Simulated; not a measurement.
# The vacancy V_N in AlN (F-43m) at charge 0, part 2 of 2

Wanted: the geometry of V_N at charge 0 in AlN (F-43m), and the states that it brings. We take a cell of 54 host atoms with 1 N taken out.

Plane-wave PAW DFT, r2SCAN; relaxation and single points of a defect supercell.

So far: Starting point; Relaxing the atoms, r2SCAN.

### Step 3. Levels and charges at this geometry

Level of this step: plane-wave PAW DFT, r2SCAN; single point of a neutral defect supercell on the structure relaxed with r2SCAN; PAW set soft_1.

Defect states can disperse in a cell of this size, so the energy is taken again at a 2×2×2 shifted mesh, on the relaxed structure. This run also reports how far each state near the gap is spread, and the spin density at the nuclei.

The sampling is now a 2×2×2 shifted mesh.

File q0_M1.point/input.yaml:

```yaml
crystal:
  checkpoint: "../q0_M1.relax.run"
  host: checkpoint
basis:
  ecutwfc: 500
  xc_grid: 2
hamiltonian:
  xc: r2scan
  pseudopotentials: { kind: paw, paw: { folder: soft_1 } }
kpoints:
  mp_grid: { grid: [2, 2, 2], shift: [0.5, 0.5, 0.5] }
magnetization:
  spin_polarized: true
  initial_magnetization: 1
  spin_locking: { lock_magnetization: hard }
scf:
  occupations: { method: fermi_dirac, width: 0.01 }
  max_iter: 100
output:
  forces: true
  eigenvalues: true
  charged_corrections:
    epsilon: 4.64
    static_epsilon: 8.51
    defect_position: [0.416667, 0.416667, 0.416667]
  eigenstates: { localisation: true }
  populations: true
  efg: {}
  band_densities: [{ bands: [v1, v1] }, { bands: [c1, c1] }]
  write_density: true
  write_potential: true
  volumetric_format: npy
checkpoint:
  read: "../q0_M1.relax.run"
  write: "../q0_M1.point.run"
  compress: false
  write_wavefunctions: false
  write_every: 100000
```

Run with:

```bash
$ dft run input.yaml --threads 4 --pin off --max-ram 7536MiB --backend cpu --events-out ev --progress --plain --runs-dir out
```

Numbers of over 12 decimals in the logs are rounded to 6 here.

Output:

```text
[...]
crystal.checkpoint: the structure is that of <dir>, a `relax` run, at its step 7: its result, under r2scan at a charge of 0 e; 53 atoms read, 0 with a starting moment; crystal.structure_sha256 for this input is
[...]
Crystal: 53 atoms, lattice volume = 513.928 Å³
Basis set: ecut = 500 eV, 13107 PW (Γ), exchange–correlation on 144×144×144 points (8 copies of the dense FFT grid, shifted against one another)
Bands: 159, of which v1, the nominal top of the filled ones, is band 106 counted from 1 (105 counted from 0)
Symmetry: 1 space group operations
[...]
k-points: 4 of 8 (time reversal used)
[...]
Stability of the state it starts from, as read at its close in the collinear treatment: not read, because the mixer in use, unlike msr1, does not test its closes by its own steps (another_mixer); its run was given moments
Starting moments: Σ|m| = 1 μB on 53 of 53 sites; this step starts from the density that it was given
[...]
SCF iter  11: F=-24673.616947 eV  HF=-24673.616947 eV  |F-HF|=3.02e-9  |Δ(HF+E_count)|=   1.02e-8  Δρ=7.84e-7 (↑7.66e-7 ↓7.84e-7)  dr2=1.08e-8  dr2_τ=7.14e-11  dr2_m=9.85e-11  M=1.000 μB ∫|m|=1.159 μB  ethr=1.29e-11  ⟨swp⟩=6.8  Hψ=5629  notcnv=0
SCF 1 converged in 11 iterations: F = -24673.616947 eV  dr2 = 1.08e-8
[...]
this state was not tested for a lower state beside it, because the mixer in use, unlike msr1, does not test its closes by its own steps (another_mixer; see scf.mixing.algorithm and scf.lower_state_search)
SCF converged after 11 iterations
Magnetization: 1.0000 μB (106.0000 up, 105.0000 down)
Absolute magnetization: 1.1660 μB (∫|ρ↑−ρ↓|, with the PAW one-centre terms)
[...]
Per-site moments (μB) at R_I (Å): [(0.000246039, 0.755663), (0.000361575, 0.755518), (0.00243243, 0.755518), [... 50 left out ...]
Free energy (F): -24673.616947 eV
[...]
Internal energy: -24673.616947 eV  (E = F + TS)
E sigma→0 (E₀):  -24673.616947 eV
Fermi energy:    11.450386 (↑ 11.450386, ↓ 9.915339) eV
[...]
--- Forces (eV/Å), atoms counted from 1 ---
  atom   1  Al     0.05529273     0.05314298     0.05783777
  atom   2  N     -0.04907824    -0.03880782    -0.03318249
  [... 7 atoms left out ...]
  atom  10  N     -0.06929521     0.00947509     0.00964123
  [... 1 atom left out ...]
  atom  12  N      0.06839423     0.03462256    -0.01488661
  [... 3 atoms left out ...]
  atom  16  N      0.06869309    -0.01345023     0.03260341
  [... 7 atoms left out ...]
  atom  24  N      0.05638271    -0.07170421    -0.03398459
  [... 2 atoms left out ...]
  atom  27  Al     0.09558170     0.14287115     0.14375442
  atom  28  Al    -0.02819200    -0.10811619    -0.07581693
  [... 2 atoms left out ...]
  atom  31  N      0.05834302    -0.03373988    -0.07119719
  atom  32  Al    -0.02975885    -0.08026797    -0.10838468
  [... 11 atoms left out ...]
  atom  44  Al    -0.13473575    -0.03015056    -0.03299269
  atom  45  N      0.01506945    -0.07062248    -0.07393434
  [... 8 atoms left out ...]
  max |Σ_I F_I| component: 1.22e-2 eV/Å
--- PAW observables at the nuclei: V_zz in 10²¹ V/m², potentials from the cell's mean, atoms counted from 1 ---
  [... 18 lines on atoms farther from the defect left out ...]
  atom  10  N  V_zz =    +1.546122   η = 0.0848   by run symmetry: allowed
            electrostatic potential = -517.750219 V   contact ρ = 1410.949849 e/Å³   contact ρ_s (e/Å³): all electrons -0.026525, valence -0.027740
  [... 2 lines on atoms farther from the defect left out ...]
  atom  12  N  V_zz =    +0.628327   η = 0.3535   by run symmetry: allowed
[...]
atom  16  N  V_zz =    +0.628631   η = 0.3562   by run symmetry: allowed
[...]
atom  24  N  V_zz =    +1.559293   η = 0.1490   by run symmetry: allowed
[...]
atom  27  Al V_zz =    +2.888064   η = 0.3002   by run symmetry: allowed
[...]
atom  28  Al V_zz =    +2.699189   η = 0.2779   by run symmetry: allowed
[...]
atom  31  N  V_zz =    +1.560125   η = 0.1505   by run symmetry: allowed
[...]
atom  32  Al V_zz =    +2.696515   η = 0.2789   by run symmetry: allowed
[...]
atom  44  Al V_zz =    +2.575983   η = 0.2618   by run symmetry: allowed
[...]
atom  45  N  V_zz =    +1.553013   η = 0.1338   by run symmetry: allowed
[...]
--- Band table (eV; the first three rows and the last of 8) ---
[...]
[... further k-points left out ...]
--- Löwdin populations: 53 sites ---
  site symbol       q [e]    m [muB]
     0     Al      1.8505     0.0012
     1      N      6.0843     0.0009
  [... 7 atoms left out ...]
     9      N      6.0598    -0.0017
  [... 1 atom left out ...]
    11      N      6.0752     0.0258
  [... 3 atoms left out ...]
    15      N      6.0752     0.0258
  [... 7 atoms left out ...]
    23      N      6.0564    -0.0017
  [... 2 atoms left out ...]
    26     Al      2.1203     0.1580
    27     Al      2.1337     0.1481
  [... 2 atoms left out ...]
    30      N      6.0564    -0.0017
    31     Al      2.1337     0.1482
  [... 11 atoms left out ...]
    43     Al      2.1330     0.1322
    44      N      6.0588    -0.0012
  [... 8 atoms left out ...]
  spilling = 0.008401 (of n_electrons = 211.000000)
--- Band densities, each state counted as filled ---
  window                                       electrons  max residual (eV)  cut levels
  bands: [v1, v1]                    1.000000 + 1.000000             3.8e-4           0
  bands: [c1, c1]                    1.000000 + 1.000000             3.5e-4           0
```

Elapsed: 97 s, on 4 threads of Arm Neoverse V2, shared host; peak memory 2.7 GiB; 6.2 min of CPU time.

Under r2SCAN at a 2×2×2 shifted mesh the largest force component on this structure is 0.16 eV/Å, so it isn't at rest in these settings.

From eigenstates.tsv, first k-point; energies on the run's zero. The participation number counts the atoms that a state is spread over, of 53; bands count from 0.

```tsv
spin	band	energy (eV)	occupation	participation	largest share on	share
down	99	7.197	1.00	30.1	N24	0.05
down	100	7.254	1.00	28.7	N53	0.06
down	101	7.258	1.00	29.1	N53	0.06
down	102	7.460	1.00	29.8	N51	0.05
down	103	7.460	1.00	30.3	N6	0.06
down	104	7.606	1.00	13.7	Al44	0.13
down	105	12.150	0.00	16.4	Al27	0.16
down	106	12.645	0.00	14.6	Al28	0.14
down	107	12.781	0.00	25.2	Al44	0.09
down	108	12.898	0.00	35.9	Al44	0.09
down	109	12.920	0.00	46.5	Al32	0.04
up	100	7.236	1.00	29.4	N53	0.06
up	101	7.246	1.00	29.3	N53	0.06
up	102	7.376	1.00	18.6	Al44	0.10
up	103	7.448	1.00	29.2	N51	0.05
up	104	7.449	1.00	29.9	N35	0.06
up	105	11.147	1.00	12.5	Al27	0.15
up	106	12.386	0.00	17.2	Al44	0.14
up	107	12.573	0.00	34.4	Al27	0.08
up	108	12.698	0.00	16.2	Al28	0.12
up	109	12.913	0.00	44.9	Al28	0.05
up	110	13.138	0.00	46.3	Al27	0.05
```

Under r2SCAN at the first k-point of a 2×2×2 shifted mesh, the highest filled state is spin up, spread over 13 of 53 atoms, and the lowest empty one, 1.00 eV above it, is spin down, spread over 16 of 53 atoms.

Löwdin populations of the atoms near the centre, and their excess over far atoms of the same element, which can also hold differences between inequivalent host sites (the log counts sites from 0):

```tsv
atom	distance from the centre (Å)	electrons	excess
Al44	1.77	2.133	0.280
Al28	1.78	2.134	0.280
Al32	1.78	2.134	0.280
Al27	1.82	2.120	0.267
N24	2.94	6.056	-0.027
N31	2.95	6.056	-0.027
N10	2.95	6.060	-0.024
N45	2.95	6.059	-0.025
```

The atoms' spheres hold 0.28 of the 1 μB, none over 0.03 μB.

Contact couplings A = (2/3) μ0 ge μB gN μN ρs / (2S h), for each element's most abundant magnetic isotope:

```tsv
atom	isotope	distance from the centre (Å)	contact spin density (e/Å³)	A (MHz)
Al27	27Al	1.82	0.947	163.6
Al32	27Al	1.78	0.819	141.4
Al28	27Al	1.78	0.818	141.3
Al44	27Al	1.77	0.690	119.1
Al7	27Al	4.62	0.115	19.9
Al3	27Al	4.62	0.115	19.9
Al25	27Al	4.61	0.106	18.4
Al21	27Al	4.62	0.106	18.4
N29	14N	3.03	0.328	15.7
N33	14N	3.03	0.328	15.7
```

Spin density in the ac plane at fractional y = 0.417, through the centre, with atoms of N within 0.45 Å of it.

Ten even steps from '0' (-0.010 e/Å³) to '9' (0.074 e/Å³), each cell a mean:
```
1111111111211111111111111
1111111111111111111111111
1111111111111111111111111
1111111111221111111111111
2211111111331111111111111
1134110124521111111111111
1157201113951111111111111
1123101111242111111111111
1111112443111111111111111
1111113687411111111111111
1111112589631111111111111
1111111246532111111111111
1111110012211011101111111
1100110000000001100111111
1110010001110000100111111
1111111113443200111111111
1111111113677531111111111
1111111111467642111111111
1111111111135541111111111
1111111112112221122111111
1111111113631111145111111
1111111111672100146211111
1111111112322111122221111
1111111112321111111122211
```
Columns run along a (9.0 Å), rows up along c (9.0 Å). Atoms in or near the plane, at fractional coordinates: N at (0.08, 0.08), N at (0.09, 0.41), N at (0.08, 0.75), N at (0.42, 0.08), N at (0.42, 0.75), N at (0.75, 0.08), N at (0.75, 0.41), N at (0.75, 0.75).

Valence density in the ac plane at fractional y = 0.417, through the centre, with atoms of N within 0.45 Å of it. It is the smooth field of the valence electrons, not physical close to the nuclei.

Ten even steps from '0' (0.1 e/Å³) to '9' (3.4 e/Å³), each cell a mean:
```
0011100000111100000111000
0000000000000000000000000
1000000011000000010000000
2320000023210000122100001
4762000037741000257510001
4996200027984100169951001
2698310014896200137972000
0245310001343200013542100
0011100000011100000111000
0000000000000000000000000
1000000000000000010000000
2320000000000000132100001
3763000000000000267410001
3897200000000000269941000
2699410000000000148962000
0245310000000000013542000
0011100000000000000111000
0000000000000000000000000
1100000001000000010000000
2320000023210000133100001
4762000036731000257510001
4997200028983000169951001
2698410015995100137972000
0245310001454200013542100
```
Columns run along a (9.0 Å), rows up along c (9.0 Å). Atoms in or near the plane, at fractional coordinates: N at (0.08, 0.08), N at (0.09, 0.41), N at (0.08, 0.75), N at (0.42, 0.08), N at (0.42, 0.75), N at (0.75, 0.08), N at (0.75, 0.41), N at (0.75, 0.75).

Electrostatic potential energy in the ac plane at fractional y = 0.417, through the centre, with atoms of N within 0.45 Å of it. With pseudopotentials it is smooth inside the atoms' cores, unlike the true potential.

Ten even steps from '_' (-40 eV) to '@' (12 eV), each cell a mean:
```
**##@@@@@@%%******##%%@@@@@@##******%%@@@@@@%%****
**##%%@@@@@@%%******%%@@@@@@%%##****##@@@@@@@@##**
##%%@@@@@@@@@@%%####%%@@@@@@@@%%####%%@@@@@@@@@@%%
####%%@@@@@@@@@@%%**##@@@@@@@@@@@@####@@@@@@@@@@@@
++::--##@@@@@@@@##--::++@@@@@@@@%%==::==%%@@@@@@@@
++____--%%@@%%@@##::__..**@@@@@@%%==____++@@@@@@@@
##--__..**%%######**..__==%%####%%**::__::##%%####
####++++####******####++**%%##****####++++%%##****
**##@@@@@@%%**####**%%@@@@@@##******%%@@@@@@%%****
**##%%@@@@@@##******##@@@@@@%%##****##@@@@@@@@##**
####%%@@@@@@@@%%####%%@@@@@@@@%%####%%@@@@@@@@@@%%
%%##%%@@@@@@@@@@@@%%@@@@@@@@@@@@%%####@@@@@@@@@@@@
**::--##@@@@@@@@@@@@@@@@@@@@@@@@%%--::++@@@@@@@@@@
**..__::##@@@@@@@@@@@@@@@@@@%%@@%%--____**@@@@%%@@
%%==__..++%%####%%@@@@@@@@%%####%%**..__--%%######
####++==**%%******##@@@@@@%%******####==++%%##****
**##@@@@@@@@##******%%@@@@%%******##%%@@@@@@%%****
**##%%@@@@@@%%******##@@@@@@%%******%%@@@@@@@@##**
##%%@@@@@@@@@@%%####%%@@@@@@@@%%####%%@@@@@@@@@@%%
####%%@@@@@@@@@@%%##%%@@@@@@@@@@%%####@@@@@@@@@@@@
++::--##@@@@@@@@##----**@@@@@@@@%%==::==%%@@@@@@@@
++____--%%@@@@@@##::__..##@@@@@@%%==____++@@@@@@@@
##--__..**%%####%%++____==%%####%%**::__::##%%####
####++++####******##**==**%%******####++++%%##****
```
Columns run along a (9.0 Å; values clipped at the 3rd and 97th percentile), rows up along c (9.0 Å). Atoms in or near the plane, at fractional coordinates: N at (0.08, 0.08), N at (0.09, 0.41), N at (0.08, 0.75), N at (0.42, 0.08), N at (0.42, 0.75), N at (0.75, 0.08), N at (0.75, 0.41), N at (0.75, 0.75).

From the caveats of place-levels on the r2SCAN run of this state at a 2×2×2 shifted mesh, each cut to its opening words:

- charge 0 (1 μB): its alignment with the host at atomic sites is doubtful: the mean over the far sites moves by -0.0754 eV from their farther parts to their nearer, more than [...]
- charge 0 (1 μB): flagged: stability check not made

### Step 4. What came out

| Property | Result |
| --- | --- |
| charge | 0 |
| total moment | 1.00 μB, locked in the input |
| energy gained in the first finished relaxation of this state as set up | 2.05 eV, from the randomly displaced start |
| largest displacement from the ideal sites | 0.10 Å |
| atoms nearest to the centre | Al 1.77, Al 1.78, Al 1.78, Al 1.82, N 2.94, N 2.95, N 2.95, N 2.95, N 3.00, N 3.00, N 3.01 Å |
| highest filled state at the first k-point | spin up, spread over 13 of 53 atoms |
| lowest empty state at the first k-point | 1.00 eV above it, spin down, spread over 16 of 53 atoms |

**Reading.** At charge 0 the cell relaxes by 2.05 eV from its start (a figure that depends in part on that start) in its first finished relaxation; after the last one (r2SCAN) atoms stand up to 0.10 Å from the ideal sites; at the first k-point the highest filled state is spread over 13 of 53 atoms and the lowest empty one lies 1.00 eV above it. place-levels (r2SCAN) holds charge 0 at 1 μB, and puts (+1/0) at 3.66 eV and (0/−1) at 4.48 eV (with band filling) above the valence top, with a gap of 3.99 eV. The energy fell by 2.046 eV from the randomly displaced start; against the sites as typed, Al32 ends farthest off, by 0.10 Å, once the mean shift is taken out. What this leaves open: the images are only 9.0 Å apart; r2SCAN makes the gap too small and tends to spread out bound carriers; force components of up to 0.16 eV/Å remain in a run at the final settings.

[Logs are printed without paths, hosts, clocks, repeated set-up lines and the standing remarks that a program may print on its own settings, such as how far it seeks lower states.]

[Hosts, paths, dates, database ids (printed as entryN), source tags and the programs' standing remarks are cut or masked in the printed files.]

[A defect's name tells the site on which it was built; relaxed atoms can leave that site.]

[For some hosts the program warned that the k-mesh of the response run may be too coarse for force constants and the static dielectric constant; such warnings are not shown here.]
